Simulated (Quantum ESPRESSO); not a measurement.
# BAs: the gap against the share of exact exchange, part 2 of 3

Aim: the gap of BAs for a series of mixing parameters, and the slope.

Quantum ESPRESSO 7.5; DFT PBE, scalar-relativistic, plane waves, PseudoDojo norm-conserving pseudopotentials, table sr-pbe-0.4.1-standard (the session's first sound run).

So far, gap on the ground-state mesh (eV): step 2 (ground state) 1.20.

## (3) Hybrid run, α = 0.01

A share α of the semilocal exchange (in the screened form, of its short-range part) is replaced by exact exchange; cell, mesh and files are the same in all hybrid runs, which are listed by α.

This step: DFT PBE0-type hybrid, scalar-relativistic, plane waves, PseudoDojo norm-conserving pseudopotentials, table sr-pbe-0.4.1-standard (Quantum ESPRESSO 7.5).

Input file scf.in:

```
 &control
    calculation='scf',
    prefix='x',
    outdir='./tmp',
    pseudo_dir='./pseudo',
    tprnfor=.false.,
    tstress=.false.,
 /
 &system
    ibrav=0,
    nat=2,
    ntyp=2,
    ecutwfc=84.0,
    input_dft='pbe0',
    occupations='fixed',
    nbnd=11,
    nqx1=4,
    nqx2=4,
    nqx3=4,
    ecutfock=126,
    exx_fraction=0.01,
 /
 &electrons
    conv_thr=1.0d-08,
    mixing_beta=0.7,
    electron_maxstep=100,
 /
ATOMIC_SPECIES
 B      10.8100  B.upf
 As     74.9216  As.upf
CELL_PARAMETERS angstrom
     0.000000000    2.388500000    2.388500000
     2.388500000    0.000000000    2.388500000
     2.388500000    2.388500000    0.000000000
ATOMIC_POSITIONS crystal
 B      0.000000000   0.000000000   0.000000000
 As     0.750000000   0.750000000   0.750000000
K_POINTS automatic
 4 4 4 0 0 0
```

On the command line:

```console
> OMP_NUM_THREADS=1 mpirun -n 4 pw.x -nk 4 -in scf.in > scf.out
```

The program printed:

```text
[banner, memory and clock lines left out]
Program PWSCF v.7.5

     IMPORTANT: XC functional enforced from input :
     Exchange-correlation= PBE0
                           (   6   4   8   4   0   0   0)
     EXX-fraction              =        0.25
     Any further DFT definition will be discarded
     Please, verify this is what you really want

     EXX fraction changed:   0.01
     Message from routine setup :
     BEWARE: nonlinear core correction is not consistent with hybrid XC
     Message from routine setup:
     using ibrav=0 with symmetry is DISCOURAGED, use correct ibrav instead

     EXX: q-point mesh:     4    4    4
     EXX: setup a grid of 64 q-points centered on each k-point
     (k+q)-points:
   0.0000000   0.0000000   0.0000000         1    1
   0.1767767   0.1767767  -0.1767767         2    1
  -0.3535534  -0.3535534   0.3535534         3    1
  -0.1767767  -0.1767767   0.1767767         2   -1
   0.1767767  -0.1767767   0.1767767         2    4
   0.3535534   0.0000000   0.0000000         4    1
  -0.1767767  -0.5303301   0.5303301         5    1
   0.0000000  -0.3535534   0.3535534         6    1
  -0.3535534   0.3535534  -0.3535534         3    4
  -0.1767767   0.5303301  -0.5303301         5    4
  -0.7071068   0.0000000   0.0000000         7    1
   0.1767767  -0.5303301   0.5303301         5   -4
  -0.1767767   0.1767767  -0.1767767         2   -4
   0.0000000   0.3535534  -0.3535534         6   -1
   0.1767767   0.5303301  -0.5303301         5   -1
  -0.3535534   0.0000000   0.0000000         4   -1
[...]
0.5303301  -0.5303301   0.1767767         5   -9
   0.7071068  -0.3535534   0.0000000         8   -1
   0.1767767   0.5303301   0.5303301         5    2
  -0.3535534   0.0000000  -0.3535534         6    6
   0.0000000   0.0000000  -0.3535534         4   -9
  -0.5303301  -0.5303301   0.1767767         5   12
  -0.3535534  -0.3535534   0.0000000         6  -11
  -0.1767767  -0.1767767  -0.1767767         2    2

     G-vector sticks info

     bravais-lattice index     =            0
     lattice parameter (alat)  =       6.3832  a.u.
     unit-cell volume          =     183.9087 (a.u.)^3
     number of atoms/cell      =            2
     number of atomic types    =            2
     number of electrons       =        18.00
     number of Kohn-Sham states=           11
     kinetic-energy cutoff     =      84.0000  Ry
     charge density cutoff     =     336.0000  Ry
     cutoff for Fock operator  =     126.0000  Ry
     scf convergence threshold =      1.0E-08
     mixing beta               =       0.7000
     number of iterations used =            8  plain     mixing
     Exchange-correlation= PBE0
                           (   6   4   8   4   0   0   0)
     EXX-fraction              =        0.01

     celldm(1)=   6.383210  celldm(2)=   0.000000  celldm(3)=   0.000000
     celldm(4)=   0.000000  celldm(5)=   0.000000  celldm(6)=   0.000000

     crystal axes: (cart. coord. in units of alat)
               a(1) = (   0.000000   0.707107   0.707107 )
               a(2) = (   0.707107   0.000000   0.707107 )
               a(3) = (   0.707107   0.707107   0.000000 )

     reciprocal axes: (cart. coord. in units 2 pi/alat)
               b(1) = ( -0.707107  0.707107  0.707107 )
               b(2) = (  0.707107 -0.707107  0.707107 )
               b(3) = (  0.707107  0.707107 -0.707107 )

     PseudoPot. # 1 for B  read from file:
     ./pseudo/B.upf
     Pseudo is Norm-conserving + core correction, Zval =  3.0
     Using radial grid of 1534 points,  4 beta functions with:
                l(1) =   0
                l(2) =   0
                l(3) =   1
                l(4) =   1

     PseudoPot. # 2 for As read from file:
     ./pseudo/As.upf
     Pseudo is Norm-conserving + core correction, Zval = 15.0
     Using radial grid of 1358 points,  6 beta functions with:
                l(1) =   0
                l(2) =   0
                l(3) =   1
                l(4) =   1
                l(5) =   2
                l(6) =   2

     atomic species   valence    mass     pseudopotential
     B                 3.00    10.81000     B ( 1.00)
     As               15.00    74.92160     As( 1.00)

     24 Sym. Ops. (no inversion) found

   Cartesian axes

     site n.     atom                  positions (alat units)
         1        B      tau(   1) = (   0.0000000   0.0000000   0.0000000  )
         2        As     tau(   2) = (   1.0606602   1.0606602   1.0606602  )

     number of k points=     8
                       cart. coord. in units 2pi/alat
        k(    1) = (   0.0000000   0.0000000   0.0000000), wk =   0.0312500
        k(    2) = (   0.1767767   0.1767767  -0.1767767), wk =   0.2500000
        k(    3) = (  -0.3535534  -0.3535534   0.3535534), wk =   0.1250000
        k(    4) = (   0.3535534   0.0000000   0.0000000), wk =   0.1875000
        k(    5) = (  -0.1767767  -0.5303301   0.5303301), wk =   0.7500000
        k(    6) = (   0.0000000  -0.3535534   0.3535534), wk =   0.3750000
        k(    7) = (  -0.7071068   0.0000000   0.0000000), wk =   0.0937500
        k(    8) = (  -0.7071068   0.3535534   0.0000000), wk =   0.1875000

     Dense  grid:    19195 G-vectors     FFT dimensions: (  40,  40,  40)

     EXX: ACE will be initialized later

     Initial potential from superposition of free atoms

     starting charge      17.9995, renormalised to      18.0000
     Starting wfcs are   13 randomized atomic wfcs

     per-process dynamical memory:    16.7 Mb

     Self-consistent Calculation

     iteration #  1     ecut=    84.00 Ry     beta= 0.70
     Davidson diagonalization with overlap
     ethr =  1.00E-02,  avg # of iterations =  3.1

     Threshold (ethr) on eigenvalues was too large:
     Diagonalizing with lowered threshold

     Davidson diagonalization with overlap
     ethr =  8.28E-04,  avg # of iterations =  1.4

     total energy              =    -217.96288226 Ry
     estimated scf accuracy    <       0.15550429 Ry

     iteration #  2     ecut=    84.00 Ry     beta= 0.70
     Davidson diagonalization with overlap
     ethr =  8.64E-04,  avg # of iterations =  3.2

     total energy              =    -217.99833470 Ry
     estimated scf accuracy    <       0.04037595 Ry

     iteration #  3     ecut=    84.00 Ry     beta= 0.70
     Davidson diagonalization with overlap
     ethr =  2.24E-04,  avg # of iterations =  2.5

     total energy              =    -218.00570145 Ry
     estimated scf accuracy    <       0.00050970 Ry

     iteration #  4     ecut=    84.00 Ry     beta= 0.70
     Davidson diagonalization with overlap
     ethr =  2.83E-06,  avg # of iterations =  5.2

     total energy              =    -218.00585717 Ry
     estimated scf accuracy    <       0.00020643 Ry

     iteration #  5     ecut=    84.00 Ry     beta= 0.70
     Davidson diagonalization with overlap
     ethr =  1.15E-06,  avg # of iterations =  2.6

     total energy              =    -218.00590802 Ry
     estimated scf accuracy    <       0.00000361 Ry

     iteration #  6     ecut=    84.00 Ry     beta= 0.70
     Davidson diagonalization with overlap
     ethr =  2.00E-08,  avg # of iterations =  3.0

     total energy              =    -218.00590899 Ry
     estimated scf accuracy    <       0.00000007 Ry

     iteration #  7     ecut=    84.00 Ry     beta= 0.70
     Davidson diagonalization with overlap
     ethr =  4.05E-10,  avg # of iterations =  3.8

     End of self-consistent calculation

          k = 0.0000 0.0000 0.0000 (  2421 PWs)   bands (ev):

   -24.5240 -24.5240 -24.5240 -24.5054 -24.5054  -4.0276  11.3809  11.3809
    11.3809  14.6571  14.6571

          k = 0.1768 0.1768-0.1768 (  2406 PWs)   bands (ev):

   -24.5223 -24.5205 -24.5205 -24.5046 -24.5046  -3.0265   6.4417  10.2309
    10.2309  14.4519  16.0378

          k =-0.3536-0.3536 0.3536 (  2392 PWs)   bands (ev):

   -24.5208 -24.5187 -24.5187 -24.5023 -24.5023  -1.1581   2.5951   9.5585
     9.5585  14.0781  16.1699

          k = 0.3536 0.0000 0.0000 (  2413 PWs)   bands (ev):

   -24.5266 -24.5161 -24.5161 -24.5082 -24.5024  -2.6821   7.2819   8.6750
     8.6750  13.0409  15.9177

          k =-0.1768-0.5303 0.5303 (  2395 PWs)   bands (ev):

   -24.5239 -24.5141 -24.5129 -24.5071 -24.5014  -0.7540   3.6655   6.6461
     8.2023  13.7779  17.2457

          k = 0.0000-0.3536 0.3536 (  2385 PWs)   bands (ev):

   -24.5203 -24.5181 -24.5158 -24.5051 -24.5034  -1.5097   4.7387   6.2900
     9.4117  14.9022  17.5040

          k =-0.7071 0.0000 0.0000 (  2402 PWs)   bands (ev):

   -24.5291 -24.5113 -24.5082 -24.5082 -24.4995   0.1523   2.8606   7.2989
     7.2989  12.8188  12.8257

          k =-0.7071 0.3536 0.0000 (  2400 PWs)   bands (ev):

   -24.5205 -24.5169 -24.5093 -24.5072 -24.5023   0.3117   3.3294   5.8901
     6.1846  16.6512  17.3298

     highest occupied, lowest unoccupied level (ev):    11.3809   12.8188

!    total energy              =    -218.00590903 Ry
     estimated scf accuracy    <          1.8E-09 Ry

     convergence has been achieved in   7 iterations

     Using ACE for calculation of exact exchange

     EXX grid:     4477 G-vectors     FFT dimensions: (  24,  24,  24)
     ACE projected onto    11 (nbndproj) and applied to    11 (nbnd) bands

     EXX: now go back to refine exchange calculation

     per-process dynamical memory:   177.2 Mb

     Self-consistent Calculation

     iteration #  1     ecut=    84.00 Ry     beta= 0.70
     Davidson diagonalization with overlap
     ethr =  4.05E-10,  avg # of iterations =  7.4

     total energy              =    -217.72161593 Ry
     estimated scf accuracy    <       0.00002009 Ry

     iteration #  2     ecut=    84.00 Ry     beta= 0.70
     Davidson diagonalization with overlap
     ethr =  1.12E-07,  avg # of iterations =  2.0

     total energy              =    -217.72161927 Ry
     estimated scf accuracy    <       0.00000027 Ry

     iteration #  3     ecut=    84.00 Ry     beta= 0.70
     Davidson diagonalization with overlap
     ethr =  1.49E-09,  avg # of iterations =  3.4

     total energy              =    -217.72161938 Ry
     estimated scf accuracy    <       0.00000001 Ry

     iteration #  4     ecut=    84.00 Ry     beta= 0.70
     Davidson diagonalization with overlap
     ethr =  6.90E-11,  avg # of iterations =  2.2

     End of self-consistent calculation

          k = 0.0000 0.0000 0.0000 (  2421 PWs)   bands (ev):

   -24.5705 -24.5705 -24.5705 -24.5514 -24.5514  -4.1262  11.3477  11.3477
    11.3477  14.6856  14.6856

          k = 0.1768 0.1768-0.1768 (  2406 PWs)   bands (ev):

   -24.5690 -24.5670 -24.5670 -24.5506 -24.5506  -3.1209   6.3878  10.1930
    10.1930  14.4838  16.0723

          k =-0.3536-0.3536 0.3536 (  2392 PWs)   bands (ev):

   -24.5673 -24.5651 -24.5651 -24.5482 -24.5482  -1.2444   2.5216   9.5162
     9.5162  14.1102  16.2062

          k = 0.3536 0.0000 0.0000 (  2413 PWs)   bands (ev):

   -24.5732 -24.5626 -24.5626 -24.5542 -24.5483  -2.7750   7.2305   8.6307
     8.6307  13.0676  15.9542

          k =-0.1768-0.5303 0.5303 (  2395 PWs)   bands (ev):

   -24.5705 -24.5606 -24.5593 -24.5532 -24.5473  -0.8384   3.5963   6.5941
     8.1548  13.8079  17.2882

          k = 0.0000-0.3536 0.3536 (  2385 PWs)   bands (ev):

   -24.5668 -24.5646 -24.5623 -24.5510 -24.5494  -1.5976   4.6749   6.2368
     9.3697  14.9362  17.5460

          k =-0.7071 0.0000 0.0000 (  2402 PWs)   bands (ev):

   -24.5757 -24.5574 -24.5545 -24.5545 -24.5453   0.0731   2.7857   7.2470
     7.2470  12.8466  12.8531

          k =-0.7071 0.3536 0.0000 (  2400 PWs)   bands (ev):

   -24.5671 -24.5633 -24.5555 -24.5533 -24.5483   0.2331   3.2563   5.8347
     6.1318  16.6916  17.3763

     highest occupied, lowest unoccupied level (ev):    11.3477   12.8466

!    total energy              =    -217.72161939 Ry
     estimated scf accuracy    <          6.8E-11 Ry

     convergence has been achieved in   4 iterations

     Using ACE for calculation of exact exchange
     ACE projected onto    11 (nbndproj) and applied to    11 (nbnd) bands

     total energy              =    -217.72161953 Ry
     Harris-Foulkes estimate   =    -217.72161953 Ry
     est. exchange err (dexx)  =       0.00000014 Ry
     - averaged Fock potential =       0.37730903 Ry
     + Fock energy (ACE)       =      -0.18864606 Ry

     EXX: now go back to refine exchange calculation

     per-process dynamical memory:   174.9 Mb

     Self-consistent Calculation

     iteration #  1     ecut=    84.00 Ry     beta= 0.70
     Davidson diagonalization with overlap
     ethr =  6.90E-11,  avg # of iterations =  2.5

     Threshold (ethr) on eigenvalues was too large:
     Diagonalizing with lowered threshold

     Davidson diagonalization with overlap
     ethr =  6.34E-12,  avg # of iterations =  1.8

     End of self-consistent calculation

          k = 0.0000 0.0000 0.0000 (  2421 PWs)   bands (ev):

   -24.5706 -24.5706 -24.5706 -24.5514 -24.5514  -4.1262  11.3477  11.3477
    11.3477  14.6856  14.6856

          k = 0.1768 0.1768-0.1768 (  2406 PWs)   bands (ev):

   -24.5690 -24.5671 -24.5671 -24.5507 -24.5507  -3.1209   6.3878  10.1929
    10.1929  14.4838  16.0723

          k =-0.3536-0.3536 0.3536 (  2392 PWs)   bands (ev):

   -24.5673 -24.5652 -24.5652 -24.5483 -24.5483  -1.2444   2.5216   9.5161
     9.5161  14.1102  16.2062

          k = 0.3536 0.0000 0.0000 (  2413 PWs)   bands (ev):

   -24.5732 -24.5626 -24.5626 -24.5543 -24.5484  -2.7750   7.2305   8.6307
     8.6307  13.0676  15.9542

          k =-0.1768-0.5303 0.5303 (  2395 PWs)   bands (ev):

   -24.5706 -24.5606 -24.5594 -24.5532 -24.5474  -0.8384   3.5963   6.5941
     8.1548  13.8079  17.2882

          k = 0.0000-0.3536 0.3536 (  2385 PWs)   bands (ev):

   -24.5669 -24.5646 -24.5624 -24.5511 -24.5495  -1.5976   4.6749   6.2368
     9.3697  14.9363  17.5460

          k =-0.7071 0.0000 0.0000 (  2402 PWs)   bands (ev):

   -24.5758 -24.5574 -24.5546 -24.5546 -24.5454   0.0730   2.7857   7.2470
     7.2470  12.8467  12.8531

          k =-0.7071 0.3536 0.0000 (  2400 PWs)   bands (ev):

   -24.5671 -24.5634 -24.5556 -24.5534 -24.5483   0.2330   3.2563   5.8346
     6.1318  16.6917  17.3763

     highest occupied, lowest unoccupied level (ev):    11.3477   12.8467

!    total energy              =    -217.72161953 Ry
     estimated scf accuracy    <          1.3E-09 Ry

     convergence has been achieved in   1 iterations

     Using ACE for calculation of exact exchange
     ACE projected onto    11 (nbndproj) and applied to    11 (nbnd) bands

!!   total energy              =    -217.72161953 Ry
     Harris-Foulkes estimate   =    -217.72161953 Ry
     est. exchange err (dexx)  =          6.7E-11 Ry
     - averaged Fock potential =       0.37729226 Ry
     + Fock energy (ACE)       =      -0.18864620 Ry

     EXX self-consistency reached

     XML data file, charge density, pseudopotentials, collected wavefunctions
```

The job ended after 34 s (4 MPI ranks of Arm Neoverse N1, shared host; peak memory 0.21 GiB).

This step gave:

```yaml
free_energy: -2962.2535 eV
energy_per_atom: -1481.1268 eV
gap_on_the_mesh_of_this_run: 1.499 eV
```

At α = 0.01 the gap is 1.499 eV.

## (4) Hybrid run, α = 0.05

The geometry of step 3 again, with the exact exchange changed.

Changes to scf.in since step 3:

```diff
@@ -20,3 +20,3 @@
     ecutfock=126,
-    exx_fraction=0.01,
+    exx_fraction=0.05,
  /
```

The program printed:

```text
[banner, memory and clock lines left out]
Program PWSCF v.7.5

     IMPORTANT: XC functional enforced from input :
     Exchange-correlation= PBE0
                           (   6   4   8   4   0   0   0)
     EXX-fraction              =        0.25
     Any further DFT definition will be discarded
     Please, verify this is what you really want

     EXX fraction changed:   0.05
     Message from routine setup :
     BEWARE: nonlinear core correction is not consistent with hybrid XC
[...]
estimated scf accuracy    <          2.4E-09 Ry

     convergence has been achieved in   1 iterations

     Using ACE for calculation of exact exchange
     ACE projected onto    11 (nbndproj) and applied to    11 (nbnd) bands

!!   total energy              =    -216.58504689 Ry
     Harris-Foulkes estimate   =    -216.58504689 Ry
     est. exchange err (dexx)  =          3.9E-09 Ry
     - averaged Fock potential =       1.88577870 Ry
     + Fock energy (ACE)       =      -0.94289015 Ry

     EXX self-consistency reached

     XML data file, charge density, pseudopotentials, collected wavefunctions
```

Elapsed: 44 s, on 4 MPI ranks; peak memory 0.21 GiB.

At α = 0.05 the gap is 1.746 eV, +247 meV from α = 0.01.

## (5) Hybrid run, α = 0.1

The geometry of step 4 again, with the exact exchange changed.

Changes to scf.in since step 4:

```diff
@@ -20,3 +20,3 @@
     ecutfock=126,
-    exx_fraction=0.05,
+    exx_fraction=0.1,
  /
```

The program printed:

```text
[banner, memory and clock lines left out]
Program PWSCF v.7.5

     IMPORTANT: XC functional enforced from input :
     Exchange-correlation= PBE0
                           (   6   4   8   4   0   0   0)
     EXX-fraction              =        0.25
     Any further DFT definition will be discarded
     Please, verify this is what you really want

     EXX fraction changed:   0.10
     Message from routine setup :
     BEWARE: nonlinear core correction is not consistent with hybrid XC
[...]
estimated scf accuracy    <          1.7E-09 Ry

     convergence has been achieved in   1 iterations

     Using ACE for calculation of exact exchange
     ACE projected onto    11 (nbndproj) and applied to    11 (nbnd) bands

!!   total energy              =    -215.16565133 Ry
     Harris-Foulkes estimate   =    -215.16565133 Ry
     est. exchange err (dexx)  =          7.3E-09 Ry
     - averaged Fock potential =       3.76985494 Ry
     + Fock energy (ACE)       =      -1.88492905 Ry

     EXX self-consistency reached

     XML data file, charge density, pseudopotentials, collected wavefunctions
```

Run time: 56 s. Hardware: 4 MPI ranks; peak memory 0.21 GiB; 3.7 min of CPU time.

At α = 0.1 the gap is 2.059 eV, +313 meV from α = 0.05.

## (6) Hybrid run, α = 0.15

The geometry of step 5 again, with the exact exchange changed.

Changes to scf.in since step 5:

```diff
@@ -20,3 +20,3 @@
     ecutfock=126,
-    exx_fraction=0.1,
+    exx_fraction=0.15,
  /
```

The program printed:

```text
[banner, memory and clock lines left out]
Program PWSCF v.7.5

     IMPORTANT: XC functional enforced from input :
     Exchange-correlation= PBE0
                           (   6   4   8   4   0   0   0)
     EXX-fraction              =        0.25
     Any further DFT definition will be discarded
     Please, verify this is what you really want

     EXX fraction changed:   0.15
     Message from routine setup :
     BEWARE: nonlinear core correction is not consistent with hybrid XC
[...]
estimated scf accuracy    <          5.0E-09 Ry

     convergence has been achieved in   1 iterations

     Using ACE for calculation of exact exchange
     ACE projected onto    11 (nbndproj) and applied to    11 (nbnd) bands

!!   total energy              =    -213.74772808 Ry
     Harris-Foulkes estimate   =    -213.74772808 Ry
     est. exchange err (dexx)  =          7.4E-09 Ry
     - averaged Fock potential =       5.65223851 Ry
     + Fock energy (ACE)       =      -2.82612265 Ry

     EXX self-consistency reached

     XML data file, charge density, pseudopotentials, collected wavefunctions
```

Wall time 67 s (4 MPI ranks); peak memory 0.21 GiB.

At α = 0.15 the gap is 2.375 eV, +316 meV from α = 0.1.

(Part 2 of 3 ends here.)

[Launcher and loader lines and one remark on files are left out of these logs.]

[Logs are printed without paths, hosts, clocks, repeated set-up lines and the standing remarks that a program may print on its own settings, such as how far it seeks lower states.]

[Hosts, paths, dates, database ids (printed as entryN), source tags and the programs' standing remarks are cut or masked in the printed files.]
